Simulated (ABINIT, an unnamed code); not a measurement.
**KSc2F7 (Cmmm): one start, several treatments of the self-energy**

Aim: compare treatments of exchange, screening and correlation for the gap of KSc2F7 (Cmmm).

Main program and level: ABINIT 10.8.3; PBEsol and many-body steps on it, plane waves.

## Step 1: The starting structure

It takes space group Cmmm (No. 65, orthorhombic). Conventional cell: a = 6.544 Å, b = 10.590 Å, c = 4.048 Å, α = 90.00°, β = 90.00°, γ = 90.00°. Nearest to K lie 10 F at 2.82 to 3.14 Å. Nearest to Sc lie 7 F at 2.03 to 2.12 Å. F has 2 Sc at 2.03 Å and 1 K at 3.14 Å nearest. Nearest to F lie 2 Sc at 2.10 to 2.12 Å and 2 K at 2.82 Å. F has 2 Sc at 2.05 Å nearest. Farther neighbours and most contacts between anions are not listed.

As a file:

```cif
data_structure
_symmetry_space_group_name_H-M 'Cmmm'
_symmetry_Int_Tables_number 65
_cell_length_a 6.5441
_cell_length_b 10.5896
_cell_length_c 4.0483
_cell_angle_alpha 90.000
_cell_angle_beta 90.000
_cell_angle_gamma 90.000
_cell_volume 280.55
loop_
_atom_site_label
_atom_site_type_symbol
_atom_site_symmetry_multiplicity
_atom_site_Wyckoff_symbol
_atom_site_fract_x
_atom_site_fract_y
_atom_site_fract_z
_atom_site_occupancy
K1 K 2 a 0.00000 0.00000 0.00000 1
Sc1 Sc 4 j 0.50000 0.19342 0.50000 1
F1 F 4 i 0.50000 0.20320 0.00000 1
F2 F 8 q 0.18926 0.85603 0.50000 1
F3 F 2 c 0.50000 0.00000 0.50000 1
```

The cell and positions are those that the Materials Project relaxed with its own functionals (PBE, PBE+U or r2SCAN), kept fixed.

## Step 2: Empty states on the mesh, 2×2×4 mesh, 392 bands

This step: ABINIT 10.8.3; DFT, PBEsol, plane waves, norm-conserving pseudopotentials.

The sums over transitions need many empty states on a uniform mesh; this step solves for them.

run.abi

```
acell 3*1.0 Angstrom
rprim 
  3.272067975100 -5.294810533200 0.000000000000
  3.272067975100 5.294810533200 0.000000000000
  0.000000000000 0.000000000000 4.048344840000
ntypat 3
znucl 19 21 9
natom 10
typat 1 2 2 3 3 3 3 3 3 3
xred 
  0.000000000000 0.000000000000 0.000000000000
  0.306578570000 0.693421430000 0.500000000000
  0.693421430000 0.306578570000 0.500000000000
  0.296803150000 0.703196850000 0.000000000000
  0.703196850000 0.296803150000 0.000000000000
  0.333230630000 0.045284620000 0.500000000000
  0.666769370000 0.954715380000 0.500000000000
  0.045284620000 0.333230630000 0.500000000000
  0.954715380000 0.666769370000 0.500000000000
  0.500000000000 0.500000000000 0.500000000000
pp_dirpath "pseudos"
pseudos "K.upf, Sc.upf, F.upf"
ecut 36
ngkpt 2 2 4
nshiftk 1
shiftk 0 0 0
kptopt 1
chksymbreak 0
iscf -2
irdden 1
istwfk *1
nband 392
nbdbuf 34
tolwfr 1e-09
nstep 60
prtvol 0
indata_prefix "in"
outdata_prefix "out"
tmpdata_prefix "tmp"
```

Started as:

```
$ OMP_NUM_THREADS=1 mpirun -n 4 abinit run.abi > log
```

Numbers of over 12 decimals in the logs are rounded to 6 here.

What it wrote:

```text
.Version 10.8.3 of ABINIT. v10.8.2 released Aug 2026.

 Symmetries : space group Cm m m (# 65); Bravais oC (1-face-center ortho.)
[... echo of the input left out ...]
== DATASET  1 ==================================================================
-   mpi_nproc: 4, omp_nthreads: 1 (-1 if OMP is not activated)

--- !DatasetInfo
iteration_state: {dtset: 1, }
dimensions: {natom: 10, nkpt: 9, mband: 392, nsppol: 1, nspinor: 1, nspden: 1, mpw: 9820, }
cutoff_energies: {ecut:  36.0, pawecutdg:  -1.0, }
[...]
3.66718    3.67459    3.68208    3.68391    3.69178    3.70275    3.71090    3.71373
   3.71670    3.71953    3.72342    3.72498    3.73156    3.73683    3.74295    3.74933
 prteigrs : prtvol=0 or 1, do not print more k-points.

== END DATASET(S) ==============================================================
================================================================================

 -outvars: echo values of variables after computation  --------
            nband         392
             nkpt           9
          spgroup          65
 [... the other variables as echoed above ...]

 Calculation completed.
```

It took 14 min on 4 MPI ranks of Arm Neoverse V1, shared host; peak memory 0.95 GiB.

Numbers from this step:

```yaml
gap: 5.867 eV
k_of_the_valence_top: 0, 0, 0
k_of_the_conduction_bottom: 0.5, 0.5, 0
least_direct_gap: 5.892 eV
k_points_computed: 9
lowest_point_of_the_top_converged_band_above_the_valence_top: 95.3966 eV
```

On this mesh the gap is 5.867 eV.

The density comes from a self-consistent run that is not shown.

## Step 3: Screening, 2×2×4 mesh, 169 bands, screening to 141.5 eV

The RPA dielectric matrix is built and inverted for each q.

This step: RPA screening on PBEsol, plane waves, norm-conserving pseudopotentials.

run.abi, as its differences from that of step 2:

```diff
@@ -28,10 +28,11 @@
 chksymbreak 0
-iscf -2
-irdden 1
 istwfk *1
-nband 392
-nbdbuf 34
-tolwfr 1e-09
-nstep 60
-prtvol 0
+occopt 1
+irdwfk 1
+optdriver 3
+nband 169
+ecuteps 5.2
+inclvkb 2
+awtr 1
+symchi 1
 indata_prefix "in"
```

What it wrote:

```text
.Version 10.8.3 of ABINIT. v10.8.2 released Aug 2026.

 Symmetries : space group Cm m m (# 65); Bravais oC (1-face-center ortho.)
[... echo of the input left out ...]
== DATASET  1 ==================================================================
-   mpi_nproc: 4, omp_nthreads: 1 (-1 if OMP is not activated)

--- !DatasetInfo
iteration_state: {dtset: 1, }
dimensions: {natom: 10, nkpt: 9, mband: 169, nsppol: 1, nspinor: 1, nspden: 1, mpw: 9820, }
cutoff_energies: {ecut:  36.0, pawecutdg:  -1.0, }
electrons: {nelect:   8.00000000E+01, charge:   0.00000000E+00, occopt:   1.00000000E+00, tsmear:   1.00000000E-02, }

 SCREENING: Calculation of the susceptibility and dielectric matrices

 Based on a program developped by R.W. Godby, V. Olevano, G. Onida, and L. Reining.
 Incorporated in ABINIT by V. Olevano, G.-M. Rignanese, and M. Torrent.
.Using double precision arithmetic ; gwpc =  8

[... cell and pseudopotentials left out ...]
--------------------------------------------------------------------------------

 ==== K-mesh for the wavefunctions ====
 Number of points in the irreducible wedge :     9
[... list of points left out ...]
 Together with  8 symmetry operations and time-reversal symmetry
 yields    16 points in the full Brillouin Zone.

 ==== Q-mesh for the screening function ====
 Number of points in the irreducible wedge :     9
[... list of points left out ...]
 Together with  8 symmetry operations and time-reversal symmetry
 yields    16 points in the full Brillouin Zone.

 setmesh: FFT mesh size selected  =    40x   40x   30
          total number of points  =        48000

 vcoul_init : cutoff-mode = AUXILIARY_FUNCTION
 q-points for optical limit:   1
     1)      0.000010    0.000020    0.000030

- screening: taking advantage of time-reversal symmetry
- Maximum band index for partially occupied states nbvw = 40
- Remaining bands to be divided among processors   nbcw = 129
- Number of bands treated by each node ~32

 Number of electrons calculated from density =   80.0000; Expected =   80.0000
 average of density, n =  0.084511
 r_s =    1.4136
 omega_plasma =   28.0422 [eV]

 calculating chi0 at frequencies [eV] :
  1    0.000000E+00    0.000000E+00
  2    0.000000E+00    2.804221E+01

--------------------------------------------------------------------------------
  q-point number  1        q = ( 0.000000, 0.000000, 0.000000) [r.l.u.]
--------------------------------------------------------------------------------
[... chi0 elements left out ...]
 For q-point:  0.000010 0.000020 0.000030
  dielectric constant =   2.3165
  dielectric constant without local fields =   2.4839

  Average fulfillment of the sum rule on Im[epsilon] for q-point    1 :     45.79  [%]
[... wings left out ...]
  q-point number  2        q = ( 0.500000, 0.000000, 0.000000) [r.l.u.]
--------------------------------------------------------------------------------
[... chi0 elements left out ...]
  Average fulfillment of the sum rule on Im[epsilon] for q-point    2 :     51.85  [%]

 [... 7 further q-points ...]
```

It took 5.1 min on 4 MPI ranks; peak memory 3 GiB.

This step gave:

```
ε∞ with local fields, on this mesh, along the program's q direction : 2.317
the same without local fields                                       : 2.484
plasma frequency                                                    : 28.04 eV
plane waves in the screening matrix                                 : 531
```

Local fields lower ε∞ by 7 %. On a Γ-centred mesh this coarse the value itself is usually too large, while a short band sum pulls it down.

## Step 4: G0W0, Godby-Needs plasmon pole

The self-energy is evaluated for the states that the input lists, and the levels follow from it, in one-shot runs by the linearised quasiparticle equation.

This step: G0W0 on PBEsol, plane waves, norm-conserving pseudopotentials.

run.abi, as its differences from that of step 3:

```diff
@@ -31,8 +31,17 @@
 irdwfk 1
-optdriver 3
+optdriver 4
 nband 169
+gwcalctyp 0
+ecutsigx 36
+symsigma 1
+nkptgw 2
+kptgw 
+  0.0000000000 0.0000000000 0.0000000000
+  0.5000000000 0.5000000000 0.0000000000
+bdgw 
+  39 42
+  39 42
 ecuteps 5.2
-inclvkb 2
-awtr 1
-symchi 1
+irdscr 1
+ppmodel 1
 indata_prefix "in"
```

What it wrote:

```text
.Version 10.8.3 of ABINIT. v10.8.2 released Aug 2026.

 Symmetries : space group Cm m m (# 65); Bravais oC (1-face-center ortho.)
[... echo of the input left out ...]
== DATASET  1 ==================================================================
-   mpi_nproc: 4, omp_nthreads: 1 (-1 if OMP is not activated)

--- !DatasetInfo
iteration_state: {dtset: 1, }
dimensions: {natom: 10, nkpt: 9, mband: 169, nsppol: 1, nspinor: 1, nspden: 1, mpw: 9820, }
cutoff_energies: {ecut:  36.0, pawecutdg:  -1.0, }
electrons: {nelect:   8.00000000E+01, charge:   0.00000000E+00, occopt:   1.00000000E+00, tsmear:   1.00000000E-02, }

 SIGMA: Calculation of the GW corrections

 Based on a program developped by R.W. Godby, V. Olevano, G. Onida, and L. Reining.
 Incorporated in ABINIT by V. Olevano, G.-M. Rignanese, and M. Torrent.
.Using double precision arithmetic ; gwpc =  8

[... cell and pseudopotentials left out ...]
--------------------------------------------------------------------------------

 ==== K-mesh for the wavefunctions ====
 Number of points in the irreducible wedge :     9
[... list of points left out ...]
 Together with  8 symmetry operations and time-reversal symmetry
 yields    16 points in the full Brillouin Zone.

 ==== Q-mesh for screening function ====
 Number of points in the irreducible wedge :     9
[... list of points left out ...]
 Together with  8 symmetry operations and time-reversal symmetry
 yields    16 points in the full Brillouin Zone.

 vcoul_init : cutoff-mode = AUXILIARY_FUNCTION
 q-points for optical limit:   1
     1)      0.000010    0.000020    0.000030
 setmesh: FFT mesh size selected  =    60x   60x   45
          total number of points  =       162000

 Number of electrons calculated from density =   80.0000; Expected =   80.0000
 average of density, n =  0.084511
 r_s =    1.4136
 omega_plasma =   28.0422 [eV]

 === KS Band Gaps ===
  >>>> For spin  1
   Minimum direct gap =   5.8924 [eV], located at k-point      :   0.5000  0.5000  0.0000
   Fundamental gap    =   5.8668 [eV], Top of valence bands at :   0.0000  0.0000  0.0000
                                       Bottom of conduction at :   0.5000  0.5000  0.0000
 SIGMA fundamental parameters:
 PLASMON POLE MODEL  1
 number of plane-waves for SigmaX                 9727
 number of plane-waves for SigmaC and W            531
 number of plane-waves for wavefunctions          9727
 number of bands                                   169
 number of independent spin polarizations            1
 number of spinorial components                      1
 number of k-points in IBZ                           9
 number of q-points in IBZ                           9
 number of symmetry operations                       8
 number of k-points in BZ                           16
 number of q-points in BZ                           16
 number of frequencies for dSigma/dE                 9
 frequency step for dSigma/dE [eV]                0.25
 number of omega for Sigma on real axis              0
 max omega for Sigma on real axis  [eV]           0.00
 zcut for avoiding poles [eV]                     0.10

 EPSILON^-1 parameters (SCR file):
 dimension of the eps^-1 matrix on file            531
 dimension of the eps^-1 matrix used               531
 number of plane-waves for wavefunctions          9727
 number of bands                                   169
 number of q-points in IBZ                           9
 number of frequencies                               2
 number of real frequencies                          1
 number of imag frequencies                          1

 matrix elements of self-energy operator (all in [eV])

 Perturbative Calculation

--- !SelfEnergy_ee
iteration_state: {dtset: 1, }
kpoint     : [   0.000,    0.000,    0.000, ]
spin       : 1
KS_gap     :    6.111
QP_gap     :   11.088
Delta_QP_KS:    4.976
data: !SigmaeeData |
     Band     E0 <VxcDFT>   SigX SigC(E0)      Z dSigC/dE  Sig(E)    E-E0       E
       39   0.120 -22.925 -30.393   5.488   0.805  -0.242 -24.519  -1.594  -1.475
       40   0.209 -23.048 -30.401   5.432   0.804  -0.244 -24.593  -1.545  -1.336
       41   6.320 -17.961  -9.492  -4.347   0.833  -0.201 -14.529   3.432   9.752
       42   6.443 -18.346 -10.054  -4.199   0.830  -0.204 -14.948   3.398   9.841

--- !SelfEnergy_ee
iteration_state: {dtset: 1, }
kpoint     : [   0.500,    0.500,    0.000, ]
spin       : 1
KS_gap     :    5.892
QP_gap     :   10.793
Delta_QP_KS:    4.900
data: !SigmaeeData |
     Band     E0 <VxcDFT>   SigX SigC(E0)      Z dSigC/dE  Sig(E)    E-E0       E
       39   0.162 -22.893 -30.275   5.444   0.805  -0.242 -24.454  -1.561  -1.400
       40   0.183 -22.816 -30.341   5.549   0.802  -0.246 -24.401  -1.585  -1.401
       41   6.076 -17.530  -9.351  -4.216   0.837  -0.195 -14.215   3.316   9.391
       42   6.337 -18.004  -9.503  -4.363   0.832  -0.202 -14.560   3.443   9.781

== END DATASET(S) ==============================================================
================================================================================

 -outvars: echo values of variables after computation  --------
           etotal      0.0000000000E+00
            nband         169
             nkpt           9
          spgroup          65
 [... the other variables as echoed above ...]

 Calculation completed.
```

Run time: 47 s. Hardware: 4 MPI ranks; peak memory 2.3 GiB; 3.1 min of CPU time.

Numbers from this step:

* G0W0 gap on the points computed: 10.73 eV
* starting gap on the mesh: 5.867 eV
* k of the valence top: 0, 0, 0
* k of the conduction bottom: 0.5, 0.5, 0
* Z at the valence top: 0.804
* Z at the conduction bottom: 0.837
* least direct G0W0 gap on the computed points: 10.79 eV

The gap on the mesh goes from 5.87 eV to 10.73 eV, a correction of +4.86 eV.

## Step 5: G0W0, von der Linden-Horsch plasmon pole

run.abi, as its differences from that of step 4:

```diff
@@ -45,3 +45,3 @@
 irdscr 1
-ppmodel 1
+ppmodel 3
 indata_prefix "in"
```

What it wrote:

```text
.Version 10.8.3 of ABINIT. v10.8.2 released Aug 2026.

 Symmetries : space group Cm m m (# 65); Bravais oC (1-face-center ortho.)
[... echo of the input left out ...]
== DATASET  1 ==================================================================
-   mpi_nproc: 4, omp_nthreads: 1 (-1 if OMP is not activated)

--- !DatasetInfo
iteration_state: {dtset: 1, }
dimensions: {natom: 10, nkpt: 9, mband: 169, nsppol: 1, nspinor: 1, nspden: 1, mpw: 9820, }
cutoff_energies: {ecut:  36.0, pawecutdg:  -1.0, }
electrons: {nelect:   8.00000000E+01, charge:   0.00000000E+00, occopt:   1.00000000E+00, tsmear:   1.00000000E-02, }

 SIGMA: Calculation of the GW corrections

 Based on a program developped by R.W. Godby, V. Olevano, G. Onida, and L. Reining.
 Incorporated in ABINIT by V. Olevano, G.-M. Rignanese, and M. Torrent.
.Using double precision arithmetic ; gwpc =  8

[... cell and pseudopotentials left out ...]
--------------------------------------------------------------------------------

 ==== K-mesh for the wavefunctions ====
 Number of points in the irreducible wedge :     9
[... list of points left out ...]
 Together with  8 symmetry operations and time-reversal symmetry
 yields    16 points in the full Brillouin Zone.

 ==== Q-mesh for screening function ====
 Number of points in the irreducible wedge :     9
[... list of points left out ...]
 Together with  8 symmetry operations and time-reversal symmetry
 yields    16 points in the full Brillouin Zone.

 vcoul_init : cutoff-mode = AUXILIARY_FUNCTION
 q-points for optical limit:   1
     1)      0.000010    0.000020    0.000030
 setmesh: FFT mesh size selected  =    60x   60x   45
          total number of points  =       162000

 Number of electrons calculated from density =   80.0000; Expected =   80.0000
[...]
number of omega for Sigma on real axis              0
 max omega for Sigma on real axis  [eV]           0.00
 zcut for avoiding poles [eV]                     0.10

 EPSILON^-1 parameters (SCR file):
 dimension of the eps^-1 matrix on file            531
 dimension of the eps^-1 matrix used               531
 number of plane-waves for wavefunctions          9727
 number of bands                                   169
 number of q-points in IBZ                           9
 number of frequencies                               2
 number of real frequencies                          1
 number of imag frequencies                          1

 matrix elements of self-energy operator (all in [eV])

 Perturbative Calculation

--- !SelfEnergy_ee
iteration_state: {dtset: 1, }
kpoint     : [   0.000,    0.000,    0.000, ]
spin       : 1
KS_gap     :    6.111
QP_gap     :   11.551
Delta_QP_KS:    5.440
data: !SigmaeeData |
     Band     E0 <VxcDFT>   SigX SigC(E0)      Z dSigC/dE  Sig(E)    E-E0       E
       39   0.120 -22.925 -30.393   5.424   0.888  -0.126 -24.741  -1.816  -1.697
       40   0.209 -23.048 -30.401   5.375   0.888  -0.126 -24.805  -1.757  -1.548
       41   6.320 -17.961  -9.492  -4.392   0.903  -0.107 -14.278   3.683  10.003
[...]
--- !SelfEnergy_ee
iteration_state: {dtset: 1, }
kpoint     : [   0.500,    0.500,    0.000, ]
spin       : 1
KS_gap     :    5.892
QP_gap     :   11.236
Delta_QP_KS:    5.344
data: !SigmaeeData |
     Band     E0 <VxcDFT>   SigX SigC(E0)      Z dSigC/dE  Sig(E)    E-E0       E
[...]
41   6.076 -17.530  -9.351  -4.285   0.905  -0.105 -14.006   3.525   9.600
       42   6.337 -18.004  -9.503  -4.406   0.903  -0.107 -14.306   3.698  10.035

== END DATASET(S) ==============================================================
================================================================================

 -outvars: echo values of variables after computation  --------
           etotal      0.0000000000E+00
            nband         169
             nkpt           9
          spgroup          65
 [... the other variables as echoed above ...]

 Calculation completed.
```

Wall time 28 s (4 MPI ranks); peak memory 2.1 GiB.

This step gave:

| Property | Result |
| --- | --- |
| G0W0 gap on the points computed | 11.15 eV |
| starting gap on the mesh | 5.867 eV |
| k of the valence top | 0, 0, 0 |
| k of the conduction bottom | 0.5, 0.5, 0 |
| Z at the valence top | 0.888 |
| Z at the conduction bottom | 0.905 |
| least direct G0W0 gap on the computed points | 11.22 eV |

Against G0W0 in ABINIT (2×2×4 mesh, 169 bands, screening to 141.5 eV, Godby-Needs plasmon pole), the gap moves by +0.421 eV.

## Step 6: G0W0, Hybertsen-Louie plasmon pole

run.abi, as its differences from that of step 5:

```diff
@@ -45,3 +45,3 @@
 irdscr 1
-ppmodel 3
+ppmodel 2
 indata_prefix "in"
```

What it wrote:

```text
.Version 10.8.3 of ABINIT. v10.8.2 released Aug 2026.

 Symmetries : space group Cm m m (# 65); Bravais oC (1-face-center ortho.)
[... echo of the input left out ...]
== DATASET  1 ==================================================================
-   mpi_nproc: 4, omp_nthreads: 1 (-1 if OMP is not activated)

--- !DatasetInfo
iteration_state: {dtset: 1, }
dimensions: {natom: 10, nkpt: 9, mband: 169, nsppol: 1, nspinor: 1, nspden: 1, mpw: 9820, }
cutoff_energies: {ecut:  36.0, pawecutdg:  -1.0, }
[...]
Band     E0 <VxcDFT>   SigX SigC(E0)      Z dSigC/dE  Sig(E)    E-E0       E
[...]
41   6.076 -17.530  -9.351  -4.283   0.892  -0.121 -14.054   3.477   9.552
       42   6.337 -18.004  -9.503  -4.412   0.891  -0.123 -14.362   3.641   9.979

== END DATASET(S) ==============================================================
================================================================================

 -outvars: echo values of variables after computation  --------
           etotal      0.0000000000E+00
            nband         169
             nkpt           9
          spgroup          65
 [... the other variables as echoed above ...]

 Calculation completed.
```

Wall time 47 s (4 MPI ranks); peak memory 2.2 GiB.

Numbers from this step:

| Quantity | Value |
| --- | --- |
| G0W0 gap on the points computed | 11.61 eV |
| starting gap on the mesh | 5.867 eV |
| k of the valence top | 0, 0, 0 |
| k of the conduction bottom | 0.5, 0.5, 0 |
| least direct G0W0 gap on the computed points | 11.67 eV |

Against G0W0 in ABINIT (2×2×4 mesh, 169 bands, screening to 141.5 eV, Godby-Needs plasmon pole), the gap moves by +0.879 eV.

[end of part 1 of 2]

[Paths, hosts, dates, memory and timing lines, banners, echoed tables and standing remarks are left out of the program output.]

[Logs are printed without paths, hosts, clocks, repeated set-up lines and the standing remarks that a program may print on its own settings, such as how far it seeks lower states.]

[Runs of the session that timed out or met a known fault of the program may be left out.]

[Hosts, paths, dates, database ids (printed as entryN), source tags and the programs' standing remarks are cut or masked in the printed files.]

[G0W0 gaps are taken among the corrected bands and points alone; a level outside them can change the order at an edge.]

[Where the unnamed code stands beside ABINIT at settings called matched, ABINIT's density can come from a denser mesh and the files from another edition; pairs whose starting gaps differed by over 0.03 eV were left out, so agreement reads better than it is.]
